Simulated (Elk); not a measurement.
**Bands of GdIn in the lowest magnetic state tried**

Aim: the bands and densities of states of GdIn in the lowest state of several starts.

Calculated with Elk 11.2.3 (patched build); PBE with U = 6.00 eV on Gd f; all-electron APW+lo, Dirac cores, scalar-relativistic bands.

### Step 1. The structure

Symmetry: P4/mmm, No. 123, tetragonal system. Conventional cell: a = 3.830 Å, b = 3.830 Å, c = 3.640 Å, α = 90.00°, β = 90.00°, γ = 90.00°. Gd has 8 In at 3.26 Å and 2 Gd at 3.64 Å nearest. Nearest to In lie 8 Gd at 3.26 Å and 2 In at 3.64 Å. Farther neighbours are not listed.

### Step 2. The magnetic state

Bands and densities of states are read from a converged potential, so the magnetic state comes first.

This is the lowest of the starts that converged (antiferro q=(0,1/2,0) +-). Its cell is doubled, so bands are folded, the special points are those of the doubled cell and densities of states count per doubled cell.

The last three numbers of an atom's line are a seed field in its sphere. It points against the wanted moment and shrinks by the factor reducebf each loop.

elk.in

```
tasks
  0

xctype
  20

rgkmax
  7.0

nempty
  8

swidth
  0.001837

reducebf
  0.6

epsengy
  1e-05

maxscl
  100

lmaxi
  3

lmaxo
  10

lmaxapw
  10

spinpol
  .true.

sppath
  './'

avec
  7.23765105732 0.00000000000 0.00000000000
  0.00000000000 14.47530211463 0.00000000000
  0.00000000000 0.00000000000 6.87860309364

atoms
  2
  'Gd.in'
  2
  0.0000000000 0.0000000000 0.0000000000   0.000000 0.000000 -0.500000
  0.0000000000 0.5000000000 0.0000000000   0.000000 0.000000 0.500000
  'In.in'
  2
  0.5000000000 0.2500000000 0.5000000000   0.000000 0.000000 0.000000
  0.5000000000 0.7500000000 0.5000000000   0.000000 0.000000 0.000000

ngridk
  8 4 8

dft+u
  1 1
  1 3 0.220496 0.000000
```

Launch:

```sh
$ OMP_NUM_THREADS=4 elk
```

Numbers of over 12 decimals in the logs are rounded to 6 here.

Output:

```text
Warning(init1): few empty states an atom for a second variation :    8.000000000
 they are its basis, with spin, DFT+U, afieldc (12 by default), in Hartree-Fock and RDMFT; 30 and more for pressures
Warning(gndstate): core states of species 2 leak from the muffin-tin :   0.1291003012E-03

--- INFO.OUT ---
┌─────────────────────────┐
│ Elk code version 11.2.3 │
└─────────────────────────┘

All units are atomic (Hartree, Bohr, etc.)

┌─────────────────────────────────────────────────┐
│ Ground-state run starting from atomic densities │
└─────────────────────────────────────────────────┘

Lattice vectors :
   7.237651057       0.000000000       0.000000000
   0.000000000       14.47530211       0.000000000
   0.000000000       0.000000000       6.878603094

Species : 1 (Gd)
 parameters loaded from : Gd.in
 name : gadolinium
 nuclear charge    :   -64.00000000
 electronic charge :    64.00000000
 atomic mass :    286649.2145
 muffin-tin radius :    2.800000000
 number of radial points in muffin-tin :   1393
 inner part over the whole radius :   0.9992705866E-02
 number on inner part of muffin-tin    :    998
 approximate nuclear radius :   0.9600684756E-04
 number of mesh points to nuclear radius :    511
 atomic positions (lattice), magnetic fields (Cartesian) :
  1 :   0.00000000  0.00000000  0.00000000    0.00000000  0.00000000 -0.50000000
  2 :   0.00000000  0.50000000  0.00000000    0.00000000  0.00000000  0.50000000

Species : 2 (In)
 parameters loaded from : In.in
 name : indium
 nuclear charge    :   -49.00000000
 electronic charge :    49.00000000
 atomic mass :    209300.4102
 muffin-tin radius :    2.600000000
 number of radial points in muffin-tin :   1193
 inner part over the whole radius :   0.9943151076E-02
 number on inner part of muffin-tin    :    850
 approximate nuclear radius :   0.8768807633E-04
 number of mesh points to nuclear radius :    427
 atomic positions (lattice), magnetic fields (Cartesian) :
  1 :   0.50000000  0.25000000  0.50000000    0.00000000  0.00000000  0.00000000
  2 :   0.50000000 -0.25000000  0.50000000    0.00000000  0.00000000  0.00000000

Total number of atoms per unit cell :    4
Total muffin-tin volume :    331.1489984
 ratio of muffin-tin to unit cell volume :   0.4595131217

Spin treatment :
 spin-polarised
 global magnetic field (Cartesian) :    0.000000000       0.000000000       0.000000000
 collinear magnetisation in z-direction

Number of Bravais lattice symmetries :    8
Number of crystal symmetries         :   16
Crystal has inversion symmetry
Real symmetric eigensolver will be used

k-point grid :      8     4     8
k-point offset :    0.000000000       0.000000000       0.000000000
k-point set is reduced with full crystal symmetry group
Total number of k-points :       75

Muffin-tin radius times maximum |G+k| :    7.000000000
 using average radius
Maximum |G+k| for APW functions       :    2.592592593
Maximum (1/2)|G+k|²                   :    3.360768176
Maximum |G| for potential and density :    12.00000000
Constant for pseudocharge density :    8
 order of it for each species :   15  15
 order of it for pair densities of each species (exact exchange by exxq0 0: 19) :   10   9
Radial integration step length :    1

G-vector grid sizes :     28    56    27
Number of G-vectors :    21003

Maximum angular momentum used for
 APW functions            :   10
 outer part of muffin-tin :   10
 inner part of muffin-tin :    3

Number of empty states         :     32
Total number of valence states :    140
Total number of core states    :    152

Third-order local-orbitals added for an l without core states : T
Total number of local-orbitals :    102

Exchange-correlation functional :     20     0     0
 Perdew-Burke-Ernzerhof, Phys. Rev. Lett. 77, 3865 (1996)
 gradient requirement :    1
 generalised gradient approximation (GGA)

DFT+U calculation
 fully localised limit (FLL)
 see Phys. Rev. B 52, R5467 (1995)
 species : 1 (Gd), l = 3, U =   0.22049600, J =   0.00000000

Smearing type :    3
 Fermi-Dirac
Smearing width :   0.1837000000E-02
Effective electronic temperature (K) :    580.0787206

Mixing type :    3
 Broyden mixing, J. Phys. A: Math. Gen. 17, L317 (1984)

Kohn-Sham potential initialised from atomic data

┌──────────────────────────────┐
│ Self-consistent loop started │
└──────────────────────────────┘

┌─────────────────┐
│ Loop number : 1 │
└─────────────────┘

Energies :
 Fermi                       :     0.139025
 sum of occupied eigenvalues :     -20993.998611345
 electron kinetic            :      36980.496617570
 core electron kinetic       :      36119.469887113
 Coulomb                     :     -70487.027490945
 Coulomb potential           :     -56833.848098803
 nuclear-nuclear             :     -3297.0691250101
 electron-nuclear            :     -77617.979855147
 Hartree                     :      10428.021489212
 Madelung                    :     -42070.103441544
 xc potential                :     -1139.6038396603
 xc effective B-field        :     -1.087380
 external B-field            :      0.000000
 exchange                    :     -809.52493235255
 correlation                 :     -12.611951370659
 DFT+U                       :      1.536544
 electron entropic           :    -0.55885325748169E-02
 total energy                :     -34327.136801645
 (external B-field energy excluded from total)

Density of states at Fermi energy :    458.9086968
 (states/Hartree/unit cell)

Estimated indirect band gap :   0.3305279050E-03
 from k-point 37 to k-point 53
Estimated direct band gap   :   0.1439069014E-02
 at k-point 35

Charges :
 core                        :    152.0000000
 valence                     :    74.00000000
 interstitial                :    6.687081835
 muffin-tins (core leakage)
  species : 1 (Gd)
   atom 1                    :    62.38629113     (  0.9867786972E-05)
   atom 2                    :    62.38629113     (  0.9867786972E-05)
  species : 2 (In)
   atom 1                    :    47.27016795     (  0.1352769370E-03)
   atom 2                    :    47.27016795     (  0.1352769370E-03)
 total in muffin-tins        :    219.3129182
 total calculated charge     :    225.9997120
 total charge                :    226.0000000
 error                       :   0.2880214353E-03

Moments :
 interstitial                :   0.5268123012E-17
 muffin-tins
  species : 1 (Gd)
   atom 1                    :    6.388187526
   atom 2                    :   -6.388187526
  species : 2 (In)
   atom 1                    :   0.5616390682E-24
   atom 2                    :   0.5616390682E-24
 total in muffin-tins        :   0.8881784208E-15
 total moment                :   0.8934465438E-15

[... earlier loops left out ...]

┌──────────────────┐
│ Loop number : 25 │
└──────────────────┘

Energies :
 Fermi                       :     0.259219
 sum of occupied eigenvalues :     -20979.500466446
 electron kinetic            :      36962.743448994
 core electron kinetic       :      36120.675317211
 Coulomb                     :     -70471.050788263
 Coulomb potential           :     -56869.983675380
 nuclear-nuclear             :     -3297.0691250101
 electron-nuclear            :     -77549.915333198
 Hartree                     :      10375.933669945
 Madelung                    :     -42036.058950573
 xc potential                :     -1070.8617399838
 xc effective B-field        :     -1.398500
 external B-field            :      0.000000
 exchange                    :     -808.28193929146
 correlation                 :     -12.581308621923
 DFT+U                       :      1.525729
 electron entropic           :    -0.60518489299367E-03
 total energy                :     -34327.645463368
 (external B-field energy excluded from total)

Density of states at Fermi energy :    57.23294169
 (states/Hartree/unit cell)

Estimated indirect band gap :   0.1980574718E-03
 from k-point 22 to k-point 12
Estimated direct band gap   :   0.1087767180E-01
 at k-point 43

Charges :
 core                        :    152.0000000
 valence                     :    74.00000000
 interstitial                :    7.135875503
 muffin-tins (core leakage)
  species : 1 (Gd)
   atom 1                    :    61.99631768     (  0.9560154808E-05)
   atom 2                    :    61.99631768     (  0.9560154808E-05)
  species : 2 (In)
   atom 1                    :    47.43574457     (  0.1291003012E-03)
   atom 2                    :    47.43574457     (  0.1291003012E-03)
 total in muffin-tins        :    218.8641245
 total calculated charge     :    225.9997249
 total charge                :    226.0000000
 error                       :   0.2750979123E-03

Moments :
 interstitial                :   0.2300162134E-16
 muffin-tins
  species : 1 (Gd)
   atom 1                    :    7.309204884
   atom 2                    :   -7.309204884
  species : 2 (In)
   atom 1                    :   0.4017271869E-24
   atom 2                    :   0.4017271869E-24
 total in muffin-tins        :   0.8034543738E-24
 total moment                :   0.2300162214E-16

┌──────────────────────────────┐
│ Self-consistent loop stopped │
└──────────────────────────────┘

Warning : core states of species 2 leak from the muffin-tin :   0.1291003012E-03

Wrote STATE.OUT
```

The job ended after 38 min (4 threads of Arm Neoverse V1, shared host; peak memory 0.92 GiB; 2.4 h of CPU time).

Spin moment in the muffin-tin sphere by atom:

| atom | spin moment in the muffin-tin sphere (μB) |
| --- | --- |
| Gd1 | 7.31 |
| Gd2 | -7.31 |
| In3 | 0.00 |
| In4 | 0.00 |

Read from the output:

```yaml
density_of_states_at_the_fermi_level: 2.103 states/eV/cell
moment_between_the_spheres: 0 μB
magnetization: 0 μB
final_state: antiferromagnetic
```

### Step 3. Bands and density of states

The potential is kept. Point names follow a standard table for this cell's lattice and can differ from other conventions. The density of states is interpolated from the levels on the mesh (so its value at the Fermi level can differ from the smeared one of the ground-state run), and the bands are solved anew along a path of special points.

Changes to elk.in since step 2:

```diff
@@ -1,3 +1,7 @@
 tasks
-  0
+  10
+  20
+  15
+  33
+  73
 
@@ -48,4 +52,4 @@
   2
-  0.0000000000 0.0000000000 0.0000000000   0.000000 0.000000 -0.500000
-  0.0000000000 0.5000000000 0.0000000000   0.000000 0.000000 0.500000
+  0.0000000000 0.0000000000 0.0000000000   0.000000 0.000000 -0.000500
+  0.0000000000 0.5000000000 0.0000000000   0.000000 0.000000 0.000500
   'In.in'
@@ -61 +65,22 @@
   1 3 0.220496 0.000000
+
+wplot
+  300 60 1
+  -0.35000 0.25000
+
+plot1d
+  7 84
+  0.00000000 0.00000000 0.00000000
+  0.00000000 0.00000000 0.50000000
+  0.50000000 0.00000000 0.50000000
+  0.50000000 0.00000000 0.00000000
+  0.00000000 0.00000000 0.00000000
+  0.00000000 0.50000000 0.00000000
+  0.00000000 0.50000000 0.50000000
+
+plot3d
+  0 0 0
+  1 0 0
+  0 1 0
+  0 0 1
+  20 39 19
```

Launch:

```sh
$ OMP_NUM_THREADS=4 elk
```

Output:

```text
┌─────────────────────────────────┐
│ Elk code version 11.2.3 started │
└─────────────────────────────────┘

Info(readinput): the functional depends on the density's gradient
 muffin-tin radial points multiplied by    2.00000
 (not where nrmtscf is given)

┌───────────────────┐
│ Current task : 10 │
└───────────────────┘

Info(writedos):
 Total density of states written to TDOS.OUT

 Partial density of states written to PDOS_Sss_Aaaaa.OUT
 for all species and atoms

 Spin-quantisation axis :    0.000000000       0.000000000       1.000000000

 Eigenvalues of a random matrix symmetrised with the site
 symmetries in the Yₗₘ basis written to ELMIREP.OUT for all
 species and atoms. Degenerate eigenvalues correspond to
 irreducible representations of each site symmetry group

 Interstitial density of states written to IDOS.OUT

 Fermi energy is at zero in plots

 DOS units are states/Hartree/unit cell

┌───────────────────┐
│ Current task : 20 │
└───────────────────┘

Info(bandstr):
 Band structure plot written to BAND.OUT

 Fermi energy is at zero in plot

 Vertex location lines written to BANDLINES.OUT

┌───────────────────┐
│ Current task : 15 │
└───────────────────┘

Warning(init1): few empty states an atom for a second variation :    8.000000000
 they are its basis, with spin, DFT+U, afieldc (12 by default), in Hartree-Fock and RDMFT; 30 and more for pressures

Info(writelsj):
 muffin-tin L, S and J expectation values written to LSJ.OUT

┌───────────────────┐
│ Current task : 33 │
└───────────────────┘

Info(rhoplot): 3D density plot written to RHO3D.OUT

┌───────────────────┐
│ Current task : 73 │
└───────────────────┘

Info(vecplot):
 3D magnetisation density written to MAG3D.OUT

┌──────────────────┐
│ Elk code stopped │
└──────────────────┘
```

Run time: 3 min. Hardware: 4 threads; peak memory 1.2 GiB; 10 min of CPU time.

Electronic bands along the path, in eV, zero at the Fermi level; # counts the bands kept:

| point | up #12 | up #13 | up #14 | up #15 | down #12 | down #13 | down #14 | down #15 |
| --- | --- | --- | --- | --- | --- | --- | --- | --- |
| Γ | -0.36 | 0.39 | 0.62 | 1.13 | -0.36 | 0.39 | 0.62 | 1.13 |
| 0.47 of the way | -0.20 | -0.05 | 0.82 | 0.98 | -0.20 | -0.05 | 0.82 | 0.98 |
| X | -0.88 | -0.41 | 0.41 | 0.48 | -0.88 | -0.41 | 0.41 | 0.48 |
| 0.47 of the way | -1.79 | -0.23 | 0.42 | 0.73 | -1.79 | -0.23 | 0.42 | 0.73 |
| S | -2.49 | -1.19 | -0.91 | -0.25 | -2.49 | -1.19 | -0.91 | -0.25 |
| 0.47 of the way | -1.99 | -0.27 | 0.52 | 0.68 | -1.99 | -0.27 | 0.52 | 0.68 |
| Y | -1.16 | -0.72 | 0.40 | 0.43 | -1.16 | -0.72 | 0.40 | 0.43 |
| 0.47 of the way | -0.55 | -0.32 | 0.67 | 1.09 | -0.55 | -0.32 | 0.67 | 1.09 |
| Γ | -0.36 | 0.39 | 0.62 | 1.13 | -0.36 | 0.39 | 0.62 | 1.13 |
| halfway | -0.59 | 0.57 | 0.59 | 1.28 | -0.59 | 0.57 | 0.59 | 1.28 |
| Z | -0.75 | 0.56 | 0.86 | 1.50 | -0.75 | 0.56 | 0.86 | 1.50 |
| 0.47 of the way | -0.82 | -0.34 | 0.66 | 1.19 | -0.82 | -0.34 | 0.66 | 1.19 |
| U | -0.37 | -0.18 | 0.23 | 0.71 | -0.37 | -0.18 | 0.23 | 0.71 |

The density of states has structure finer than the step of the table below, so its rows give means over 0.5 eV, whole bins alone (the curve runs from -9.52 to 6.75 eV). Peaks (eV: height): up = down -8.65: 42.9, 2.50: 22.0; Gd1 f up -8.65: 42.5; Gd1 f down 2.50: 20.0; In3 p up = In3 p down -1.90: 0.191, -1.09: 0.146, 0.76: 0.139, 6.64: 0.154.

Density of states against energy, zero at the Fermi level; means over each step; values in states/eV/cell:

| energy (eV) | up = down | Gd1 f up | Gd1 f down | In3 p up = In3 p down |
| --- | --- | --- | --- | --- |
| -9.0 | 0.603 | 0.598 | 0 | 3.0e-5 |
| -8.5 | 13.4 | 13.3 | 7.4e-5 | 6.1e-4 |
| -8.0 | 0.0102 | 0 | 0 | 1.5e-5 |
| -7.5 | 0.158 | 1.2e-4 | 0 | 6.6e-4 |
| -7.0 | 0.276 | 2.9e-4 | 6.0e-5 | 0.00201 |
| -6.5 | 0.402 | 6.8e-4 | 1.4e-4 | 0.00358 |
| -6.0 | 0.692 | 0.00143 | 4.2e-4 | 0.00609 |
| -5.5 | 1.28 | 0.00268 | 0.00119 | 0.00844 |
| -5.0 | 0.825 | 0.00193 | 0.00119 | 0.00721 |
| -4.5 | 0.244 | 0.00113 | 6.0e-4 | 0.00438 |
| -4.0 | 0.102 | 5.1e-4 | 3.4e-4 | 0.00347 |
| -3.5 | 0.179 | 2.0e-4 | 2.1e-4 | 0.0144 |
| -3.0 | 0.450 | 4.7e-4 | 6.3e-4 | 0.0375 |
| -2.5 | 0.911 | 0.00127 | 0.00169 | 0.0811 |
| -2.0 | 1.73 | 0.00323 | 0.00516 | 0.166 |
| -1.5 | 1.18 | 0.00258 | 0.00499 | 0.109 |
| -1.0 | 1.54 | 0.00357 | 0.00844 | 0.136 |
| -0.5 | 1.53 | 0.00259 | 0.00954 | 0.0970 |
| 0.0 | 0.749 | 0.00171 | 0.00919 | 0.0414 |
| 0.5 | 2.03 | 0.00598 | 0.0401 | 0.0984 |
| 1.0 | 2.54 | 0.00617 | 0.0815 | 0.128 |
| 1.5 | 1.92 | 0.00718 | 0.143 | 0.0996 |
| 2.0 | 2.12 | 0.00599 | 0.716 | 0.0612 |
| 2.5 | 13.2 | 0.00794 | 11.2 | 0.0382 |
| 3.0 | 2.71 | 0.00480 | 1.18 | 0.0285 |
| 3.5 | 1.69 | 0.00640 | 0.232 | 0.0380 |
| 4.0 | 1.41 | 0.00848 | 0.0774 | 0.0387 |
| 4.5 | 1.44 | 0.00894 | 0.0444 | 0.0430 |
| 5.0 | 1.53 | 0.00784 | 0.0336 | 0.0476 |
| 5.5 | 1.82 | 0.00847 | 0.0385 | 0.0694 |
| 6.0 | 1.26 | 0.00702 | 0.0223 | 0.0558 |

### Step 4. Summary of results

| Item | Value |
| --- | --- |
| state | antiferromagnetic |
| largest moment | 7.31 μB |

**Reading.** Right at the Fermi level (the table gives means over its steps) the density of states is 0.47 states/eV a cell for spin up and 0.47 for spin down. Within the window shown, the centres of the Gd1 f states of the two spins lie 11 eV apart, a rough measure of the splitting of the spins, to which the U adds. The state is the lowest of the starts that converged. These are Kohn–Sham levels without spin–orbit coupling. The f shell is half filled, so the spin-only picture is fair.

[Logs and program files are shortened in this print: banners, set-up blocks, solver, clock and traceback lines can be left out without a mark of their own.]

[Logs are printed without paths, hosts, clocks, repeated set-up lines and the standing remarks that a program may print on its own settings, such as how far it seeks lower states.]

[Hosts, paths, dates, database ids (printed as entryN), source tags and the programs' standing remarks are cut or masked in the printed files.]

[Where a cell is said to come from a database of computed structures, the database is the Materials Project.]
